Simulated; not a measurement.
# The GaAs/InP superlattice along [001]: levels across the interface, part 2 of 4

Wanted: how the levels line up in the GaAs/InP superlattice along [001]. Spin–orbit coupling is left out of the bands throughout.

DFT, LDA, plane-wave PAW, default files, scalar-relativistic.

So far: The starting structure; Relaxing the atoms.

### Step 3. Layer-resolved bands, DOS and potential

The main run: states along the in-plane path, weighed by the side they lie on, with the projected DOS and the planar potential.

input.yaml reads:

```yaml
crystal:
  lattice:
    - [4.0710612267, 0.0, 0.0]
    - [0.0, 4.0710612267, 0.0]
    - [0.0, 0.0, 22.7010982683]
  atoms:
    - { symbol: Ga, position: [0.0, 0.0, -0.0041499073] }
    - { symbol: As, position: [0.5, 0.0, 0.0557961173] }
    - { symbol: Ga, position: [0.5, 0.5, 0.1157231395] }
    - { symbol: As, position: [0.0, 0.5, 0.1757698047] }
    - { symbol: Ga, position: [0.0, 0.0, 0.2358191029] }
    - { symbol: As, position: [0.5, 0.0, 0.295844124] }
    - { symbol: Ga, position: [0.5, 0.5, 0.3559858381] }
    - { symbol: As, position: [0.0, 0.5, 0.4153842882] }
    - { symbol: In, position: [0.0, 0.0, 0.4853138807] }
    - { symbol: P, position: [0.5, 0.0, 0.5502566049] }
    - { symbol: In, position: [0.5, 0.5, 0.6153319871] }
    - { symbol: P, position: [0.0, 0.5, 0.6802989601] }
    - { symbol: In, position: [0.0, 0.0, 0.7452885257] }
    - { symbol: P, position: [0.5, 0.0, 0.810246421] }
    - { symbol: In, position: [0.5, 0.5, 0.8751902338] }
    - { symbol: P, position: [0.0, 0.5, 0.9406750554] }
kpoints:
  mp_grid: { grid: [6, 6, 1] }
scf:
  occupations: { method: fermi_dirac, width: 0.02 }
  n_extra_bands: 19
hamiltonian:
  xc: lda
  pseudopotentials: { kind: paw }
output:
  forces: true
  stress: true
  write_potential: true
  volumetric_format: []
  efg: { contact_densities: true }
  dos:
    projected: true
    de: 0.05
    e_range: [-30, 12]
    nscf_kmesh: { grid: [10, 10, 2] }
    method: { smearing: { sigma: 0.1, scheme: gaussian } }
  eigenstates:
    kpoints:
      - [0.5, 0.5, 0.0]
      - [0.46428571, 0.46428571, 0.0]
      - [0.42857143, 0.42857143, 0.0]
      - [0.39285714, 0.39285714, 0.0]
      - [0.35714286, 0.35714286, 0.0]
      - [0.32142857, 0.32142857, 0.0]
      # [... 26 more points ...]
      - [0.5, 0.4, 0.0]
      - [0.5, 0.45, 0.0]
    e_range: [-8.0, 6.0]
    unfold:
      supercell_matrix: [[1, 0, 0], [0, 1, 0], [0, 0, 1]]
      layers: { axis: 3, edges: [0.12041, 0.30055, 0.61569, 0.80055] }
```

The run is started by

```bash
$ dft run input.yaml --threads 4 --pin off --max-ram 10240MiB --backend cpu --events-out ev --progress --plain --runs-dir out
```

Numbers of over 12 decimals in the logs are rounded to 6 here.

Log:

```text
[...]
In: output.efg is read without spin–orbit coupling, which moves field gradients at and beside such atoms by some per cent and up to a factor of two; PAW files take it under magnetization.noncollinear and magnetization.spin_orbit
[...]
Crystal: 16 atoms, lattice volume = 376.238 Å³
Basis set: ecut = 420 eV, 7371 PW (Γ)
Bands: 111, of which v1, the nominal top of the filled ones, is band 92 counted from 1 (91 counted from 0)
Symmetry: 4 space group operations
[...]
k-points: 16 of 36
[...]
SCF iter   1: F=—  HF=-58659.287268 eV  |F-HF|=—  |Δ(HF+E_count)|=         —  Δρ=6.92e-3  dr2=1.76e-1  ethr=1.77e-3  ⟨swp⟩=7.4  Hψ=7499  notcnv=0  defer=15
[...]
SCF iter   9: F=-58659.222451 eV  HF=-58659.222451 eV  |F-HF|=4.90e-8  |Δ(HF+E_count)|=   3.65e-8  Δρ=2.45e-6  dr2=6.40e-8  ethr=5.43e-11  ⟨swp⟩=15.8  Hψ=14859  notcnv=0
SCF 1 converged in 9 iterations: F = -58659.222451 eV  dr2 = 6.40e-8
[...]
NSCF: frozen V_eff on 72 k-points
[...]
SCF converged after 9 iterations
Free energy (F): -58659.222451 eV
[...]
Internal energy: -58659.222448 eV  (E = F + TS)
E sigma→0 (E₀):  -58659.222449 eV
Entropy (-TS):   -0.000003 eV (-0.000 meV/atom)
Fermi energy:    7.738100 eV
[...]
--- Forces (eV/Å), atoms counted from 1 ---
  atom   1  Ga     0.00000000     0.00000000    -0.00479567
  atom   2  As     0.00000000     0.00000000     0.00420498
  atom   3  Ga     0.00000000     0.00000000    -0.00219677
  atom   4  As     0.00000000     0.00000000     0.00138930
  atom   5  Ga     0.00000000     0.00000000     0.00057246
  atom   6  As     0.00000000     0.00000000    -0.00138089
  atom   7  Ga     0.00000000     0.00000000    -0.00315493
  atom   8  As     0.00000000     0.00000000     0.00337877
  atom   9  In     0.00000000     0.00000000    -0.00191670
  atom  10  P      0.00000000     0.00000000     0.00325108
  atom  11  In     0.00000000     0.00000000    -0.00104259
  atom  12  P      0.00000000     0.00000000     0.00114321
  atom  13  In     0.00000000     0.00000000    -0.00181552
  atom  14  P      0.00000000     0.00000000     0.00206602
  atom  15  In     0.00000000     0.00000000    -0.00433654
  atom  16  P      0.00000000     0.00000000     0.00456082
  max |Σ_I F_I| component: 7.30e-5 eV/Å
--- Stress (GPa, compression-positive) ---
       -0.760114       0.000000       0.000000
        0.000000      -0.918115       0.000000
        0.000000       0.000000      -0.000899
  P = ⅓ Tr σ = -0.5597 GPa (-5.597 kbar)
--- PAW observables at the nuclei: V_zz in 10²¹ V/m², potentials from the cell's mean, atoms counted from 1 ---
  atom   1  Ga V_zz =    +2.056548   η = 0.0805   by run symmetry: allowed
            electrostatic potential = -4130.834398 V   contact ρ = 186468.679648 e/Å³
  atom   2  As V_zz =    -0.607505   η = 0.6215   by run symmetry: allowed
            electrostatic potential = -4514.622671 V   contact ρ = 234348.528301 e/Å³
  atom   3  Ga V_zz =    +1.183483   η = 0.0850   by run symmetry: allowed
            electrostatic potential = -4130.889808 V   contact ρ = 186470.349257 e/Å³
  atom   4  As V_zz =    -0.782032   η = 0.1222   by run symmetry: allowed
            electrostatic potential = -4514.611777 V   contact ρ = 234348.697541 e/Å³
  atom   5  Ga V_zz =    +1.215128   η = 0.0597   by run symmetry: allowed
            electrostatic potential = -4130.894481 V   contact ρ = 186470.456450 e/Å³
  atom   6  As V_zz =    -0.781104   η = 0.0007   by run symmetry: allowed
            electrostatic potential = -4514.619015 V   contact ρ = 234348.885547 e/Å³
  atom   7  Ga V_zz =    +1.194171   η = 0.3247   by run symmetry: allowed
            electrostatic potential = -4130.877877 V   contact ρ = 186470.254466 e/Å³
  atom   8  As V_zz =    -3.385735   η = 0.1753   by run symmetry: allowed
            electrostatic potential = -4514.730604 V   contact ρ = 234348.897114 e/Å³
  atom   9  In V_zz =    -1.792953   η = 0.6426   by run symmetry: allowed
            electrostatic potential = -7936.383954 V   contact ρ = 1128465.082318 e/Å³
  atom  10  P  V_zz =    +0.436239   η = 0.2061   by run symmetry: allowed
            electrostatic potential = -1495.566445 V   contact ρ = 15880.637111 e/Å³
  atom  11  In V_zz =    -0.687792   η = 0.2517   by run symmetry: allowed
            electrostatic potential = -7936.356672 V   contact ρ = 1128460.939656 e/Å³
  atom  12  P  V_zz =    +0.467841   η = 0.0067   by run symmetry: allowed
            electrostatic potential = -1495.581576 V   contact ρ = 15880.564319 e/Å³
  atom  13  In V_zz =    -0.724079   η = 0.0607   by run symmetry: allowed
            electrostatic potential = -7936.356329 V   contact ρ = 1128460.732997 e/Å³
  atom  14  P  V_zz =    +0.495902   η = 0.0471   by run symmetry: allowed
            electrostatic potential = -1495.578323 V   contact ρ = 15880.521723 e/Å³
  atom  15  In V_zz =    +0.709298   η = 0.8611   by run symmetry: allowed
            electrostatic potential = -7936.363608 V   contact ρ = 1128461.373966 e/Å³
  atom  16  P  V_zz =    +1.416006   η = 0.3610   by run symmetry: allowed
            electrostatic potential = -1495.418963 V   contact ρ = 15880.624252 e/Å³
--- Band table (eV; the first three rows and the last of 16) ---
  k-point 0: bands = [... 88 lower, 6.8671, 7.4753, 7.4997, 7.5592, 7.9155, 8.6565, 8.7404, 9.0026, ... 15 higher]
  k-point 1: bands = [... 88 lower, 6.8489, 7.0295, 7.1643, 7.3513, 9.0296, 9.1371, 9.2317, 9.3159, ... 15 higher]
  k-point 2: bands = [... 88 lower, 6.5394, 6.6877, 6.7217, 6.9452, 8.8632, 8.9750, 9.1772, 9.3086, ... 15 higher]
  k-point 15: bands = [... 88 lower, 4.9507, 4.9705, 4.9791, 4.9846, 8.9444, 8.9633, 9.3694, 9.3752, ... 15 higher]
```

It took 1.7 min on 4 threads of Intel Xeon Platinum 8488C (Sapphire Rapids), shared host; peak memory 2.4 GiB.

This step gave:

| Property | Result |
| --- | --- |
| gap on the k-mesh | 0.3563 eV |
| zero of energy | valence-band maximum |
| share of occupied states in no projected shell | 0.0021 of the occupied states in the window |

A(k,E), total over k along the path and E. Zero: valence-band maximum.

Values in eV⁻¹, 12 rows by 16 columns, each cell a mean:
```
 2.2  3.0  2.1  4.4  5.6  4.1  3.2  4.0  6.4  4.6  3.7  4.5  6.5  4.6  4.8  2.2
 5.0  4.8  6.8  6.6  7.6  6.1  4.8  5.0  2.8  1.7  2.0  2.3  3.6  4.9  3.0  4.9
 4.8  4.7  2.7  1.5  2.4  6.1  6.0  5.8  5.1  4.5  3.8  3.8  4.0  4.1  6.0  5.0
 1.4  0.8  0.4  0.3  0.4  1.4  3.3  2.6  1.7  2.0  2.2  1.9  0.5  0.4  0.6  1.4
 0.2  0.2  0.3  0.4  1.5  3.1  3.9  3.2  2.5  1.5  1.0  0.7  0.4  0.3  0.2  0.2
 0.3  0.4  1.2  4.0  4.8  4.7  4.3  4.4  4.7  6.2  7.0  6.8  3.5  0.9  0.4  0.3
 2.5  5.1  6.6  4.9  4.2  5.6  7.3  6.5  5.3  4.6  4.6  5.5  6.9  6.6  4.9  2.5
10.9  7.0  4.6  4.6  6.0  4.8  3.3  4.1  4.4  2.7  2.4  2.3  4.5  6.8  8.0 11.0
 1.7  2.9  3.3  3.8  2.2  2.0  1.9  2.0  2.1  2.4  1.1  0.5  0.5  1.1  2.1  1.6
 0.6  1.3  2.6  2.4  1.8  1.0  1.1  1.0  1.7  2.0  2.1  2.0  1.9  1.5  0.8  0.6
 3.8  4.3  3.7  2.8  2.4  2.0  1.6  1.9  2.4  3.4  4.5  4.7  4.9  5.3  4.7  3.8
 3.3  2.2  1.1  0.6  0.3  0.3  0.3  0.3  0.3  0.4  0.7  0.9  0.8  0.9  2.3  3.3
```
Columns: k along the path (Å⁻¹) from 0 to 2.63; rows upwards: E (eV) from -7.52 to 4.40.

A(k,E), GaAs middle over k along the path and E. Zero: valence-band maximum.

Ten even steps from '_' (0.03 eV⁻¹) to '@' (2.25 eV⁻¹), each cell a mean:
```
::::....____..::==------::..__....::++##==--::----==####++==++--::::::
____--::..::::--****==----------====++..____________..--::..::++--____
::--::--++++++**==%%**++========----..____________..::::--==::..::--::
**==--======--::--==##==----------==................--==++==--::::==**
::--==--::......____::##++==--==++----====----------::::..--++**++--::
::::......____________..++++==++++====--------......::________..::::::
________________________..------..________....::::..__________________
__________________________..::..______________________________________
__________________..::--------------::....____________________________
______________..------::--==============++--::::::....________________
__________..==++------==--......::..::--==**%%@@@@%%====::____________
______..==##==::::::..::--++**++============++==--==##++++**==..______
==++**%%**----------====++++++++**====--::::::::--==++++----**%%##++==
@@@@##++==--....::--==**++========++--::::::::......::==##++====**@@@@
****==--::--====++**++::..........::==::..____........__..==++++++****
__..::------------..__..::::..::::..__--....________________........__
____________..::....::..__________....__::..__________________________
__________..::..::..________________..::__::..__....__________________
________..--::....................::....::..::--::::::::....__________
__....====--::::::::................::--====++==++++++**####**--....__
######++----::....______________________....::::----::::::::==##%%%%##
......__________________________________________________________......
```
Columns: k along the path (Å⁻¹) from 0 to 2.63; rows upwards: E (eV) from -7.52 to 4.40.

A(k,E), InP middle over k along the path and E. Zero: valence-band maximum.

Ten even steps from '_' (0.02 eV⁻¹) to '@' (2.65 eV⁻¹), each cell a mean:
```
......::..__::::==::----::......::--==****++++++++**##++----==::......
____--::..::::..==**==::--------====++::..________..::==--::--++::____
::--::--++====++----**++------------..____________..::::----::..--==::
++==--========::--==--==++========::::::::::::::....::--==----::::==++
::--==--::......____::--==++++++==--------::::::----..::::--++++++--::
::::::....______________..::::::..........::::..____..________..::::::
__________________________..__..________________..____________________
____________________________..________________________________________
____________________....::::::::::......______________________________
________________..::::::--============--------::::..__________________
____________..--==----==--......::..::----++******##++::..____________
______..::====--::::::::--++++++==++======--::::..::==**++==::________
::--==**++==--------++++**++==++++::--..__....::------======++**==--::
@@@@##++==--::::==++====::......::==::::..............--==**++==**@@@@
======------====----::____________..::..::____........__....--========
______......::::::..__............____::..::__________________________
__________......__......__________....__::....________________________
______..::::....::..__________________::__......::::::::....__________
::::====----::::........................::----==----====++****++==::::
++++--::::........__________________......::::::::::::::......::==++++
______________________________________________________________________
______________________________________________________________________
```
Columns: k along the path (Å⁻¹) from 0 to 2.63; rows upwards: E (eV) from -7.52 to 4.40.

Peaks of A(k,E) at the labelled points: for each region the eleven nearest the zero at most, each over 6 % of that point's highest, less those above the energy where the solved bands run out; weight and spread sum the levels within three half widths or 0.3 eV, so near peaks share levels. Peaks of the spectral function, the first 40 of 89 rows:

| point | weight on | E (eV) | A (1/eV) | weight near the peak | rms spread of levels (eV) |
| --- | --- | --- | --- | --- | --- |
| M | total | -6.86 | 7.238 | 4 | 0.078 |
| M | total | -6.04 | 7.689 | 4 | 0.066 |
| M | total | -3.32 | 10.53 | 12 | 0.177 |
| M | total | -3.02 | 19.01 | 16 | 0.282 |
| M | total | -2.6 | 10.75 | 12 | 0.2 |
| M | total | 1.4 | 5.046 | 4 | 0.209 |
| M | total | 1.82 | 5.397 | 4 | 0.209 |
| M | total | 2.48 | 9.773 | 8 | 0.181 |
| M | total | 2.82 | 9.962 | 8 | 0.181 |
| M | total | 4.5 | 8.51 | 4 | 0.028 |
| M | GaAs middle | -6.84 | 2.888 | 1.486 | 0.054 |
| M | GaAs middle | -3.38 | 2.221 | 2.108 | 0.193 |
| M | GaAs middle | -3.02 | 2.879 | 3.012 | 0.319 |
| M | GaAs middle | -2.6 | 2.255 | 2.03 | 0.212 |
| M | GaAs middle | 1.4 | 0.796 | 0.664 | 0.208 |
| M | GaAs middle | 1.82 | 0.946 | 0.664 | 0.208 |
| M | GaAs middle | 2.48 | 1.717 | 1.351 | 0.178 |
| M | GaAs middle | 2.82 | 1.633 | 1.351 | 0.178 |
| M | GaAs middle | 4.5 | 1.817 | 0.865 | 0.029 |
| M | InP middle | -6.06 | 2.88 | 1.411 | 0.037 |
| M | InP middle | -3.02 | 4.147 | 2.825 | 0.232 |
| M | InP middle | -2.62 | 1.606 | 2.353 | 0.176 |
| M | InP middle | 1.4 | 1.029 | 0.78 | 0.208 |
| M | InP middle | 1.82 | 1.006 | 0.78 | 0.208 |
| M | InP middle | 2.48 | 1.862 | 1.573 | 0.182 |
| M | InP middle | 2.82 | 2.016 | 1.573 | 0.182 |
| M | InP middle | 4.5 | 1.256 | 0.583 | 0.029 |
| Γ | total | -2.82 | 5.573 | 4 | 0.168 |
| Γ | total | -2.42 | 7.898 | 5 | 0.166 |
| Γ | total | -1.74 | 10.65 | 6 | 0.091 |
| Γ | total | -0.72 | 9.189 | 4 | 0.015 |
| Γ | total | -0.04 | 7.049 | 4 | 0.178 |
| Γ | total | 0.34 | 3.567 | 4 | 0.178 |
| Γ | total | 1.16 | 5.343 | 4 | 0.178 |
| Γ | total | 1.48 | 5.755 | 6 | 0.307 |
| Γ | total | 1.9 | 6.611 | 6 | 0.277 |
| Γ | total | 2.34 | 7.355 | 5 | 0.191 |
| Γ | total | 3.12 | 6.48 | 4 | 0.123 |
| Γ | GaAs middle | -2.82 | 1.544 | 1.127 | 0.157 |
| Γ | GaAs middle | -2.52 | 1.614 | 1.284 | 0.183 |

The DOS has structure finer than the step of the table below, so its rows give means over 1 eV, whole bins alone (the curve runs from -16.8 to 4.21 eV). Peaks (eV: height): total -14.9: 154, -14.3: 126; P 3p -5.9: 4.01, -2.5: 4.60, -1.7: 4.83, -1.2: 3.83; As 4p -6.4: 3.93, -2.5: 4.21, -2.1: 4.18, -1.7: 3.95; Ga 4p -3.6: 1.93, -2.5: 2.18, 2.4: 1.99, 4.1: 3.21; In 5p -9.6: 1.65, -2.5: 1.98, 2.4: 2.41, 4.1: 4.52.

DOS against E, zero at the valence-band maximum; means over each step; 7 of 11 lines; values in states/eV/cell:

```csv
E (eV),total,P 3p,As 4p,Ga 4p,In 5p,As 4s,P 3s
-16,0,0,0,0,0,0,0
-15,45.4,0.0390,0.114,0.0413,0.0492,0.222,0.246
-14,34.6,0.204,0.0265,0.00891,0.0331,0.0391,0.119
-13,0.105,3.4e-4,0.00123,0.00560,0.00167,0.0551,0.00294
-12,2.01,0.0136,0.0518,0.255,0.0686,0.857,0.194
-11,6.18,0.0742,0.113,0.883,0.431,2.60,0.882
-10,6.97,0.0994,0.0392,0.570,1.15,1.31,2.82
-9,0.733,0.00474,0.00119,0.00744,0.194,0.00821,0.446
-8,0,0,0,0,0,0,0
-7,1.58,0.122,0.554,0.0658,0.0150,0.0375,0.00946
-6,8.31,1.94,1.75,0.359,0.339,0.258,0.186
-5,3.38,0.933,0.589,0.132,0.189,0.182,0.236
-4,4.13,1.05,1.17,0.695,0.425,0.123,0.153
-3,10.3,3.29,2.89,1.68,1.58,0.119,0.143
-2,12.1,4.36,3.75,1.75,1.63,0.0824,0.0915
-1,7.25,2.69,2.68,0.847,0.754,0.0269,0.0310
0,0.914,0.301,0.448,0.0631,0.0656,0.00303,0.00405
1,0.888,0.0555,0.0982,0.180,0.0834,0.0915,0.0846
2,9.01,0.938,1.16,1.45,1.43,0.540,0.720
3,9.23,1.37,1.18,1.37,1.39,0.437,0.526
```

Sums over each group's atoms; a table of it gives point samples, which can step over narrow peaks. Table of DOS of the group by E, zero at the valence-band maximum; 7 of 20 lines; values in states/eV:

```csv
E (eV),other atoms: P 3p,other atoms: As 4p,other atoms: Ga 4p,other atoms: In 5p,other atoms: As 4s,other atoms: P 3s,InP middle: P 3p
-16,0,0,0,0,0,0,0
-15,0.0486,0.182,0.0836,0.0194,0.465,0.0991,4.8e-6
-14,0.0286,0.00841,0.00123,0.00327,0.00153,0.00105,0.00918
-13,0,0,0,0,1.9e-5,0,0
-12,0.0111,0.0371,0.184,0.0529,0.728,0.123,6.3e-4
-11,0.0589,0.0936,0.666,0.313,1.91,0.614,0.0167
-10,0.0742,0.0301,0.406,0.933,0.713,2.50,0.0408
-9,3.8e-5,9.5e-6,4.1e-5,0.00598,3.1e-5,0.0129,1.3e-5
-8,0,0,0,0,0,0,0
-7,0.0520,0.112,0.00225,9.7e-4,0.00254,0.00219,1.4e-5
-6,2.02,1.12,0.265,0.299,0.180,0.137,0.796
-5,0.601,0.442,0.0973,0.114,0.144,0.166,0.204
-4,0.485,0.444,0.248,0.119,0.0871,0.119,0.141
-3,2.33,2.15,1.28,1.11,0.0959,0.0987,0.802
-2,2.95,2.67,1.28,1.11,0.0508,0.0542,1.01
-1,2.00,2.10,0.561,0.617,0.0232,0.0223,0.755
0,0.134,0.247,0.0189,0.0339,5.1e-4,0.00101,0.0340
1,0.0346,0.0464,0.0998,0.0342,0.0525,0.0541,0.00856
2,0.708,0.895,1.10,1.02,0.435,0.543,0.203
3,1.01,0.795,0.928,1.00,0.290,0.391,0.362
4,1.17,0.949,1.92,2.61,0.185,0.201,0.437
```

[end of part 2 of 4]

[Logs are printed without paths, hosts, clocks, repeated set-up lines and the standing remarks that a program may print on its own settings, such as how far it seeks lower states.]

[Hosts, paths, dates, database ids (printed as entryN), source tags and the programs' standing remarks are cut or masked in the printed files.]

[Maps of the electrostatic potential energy from the program leave out the sawtooth potential of an applied field or a dipole correction, so their vacuum need not be flat; work functions include it.]
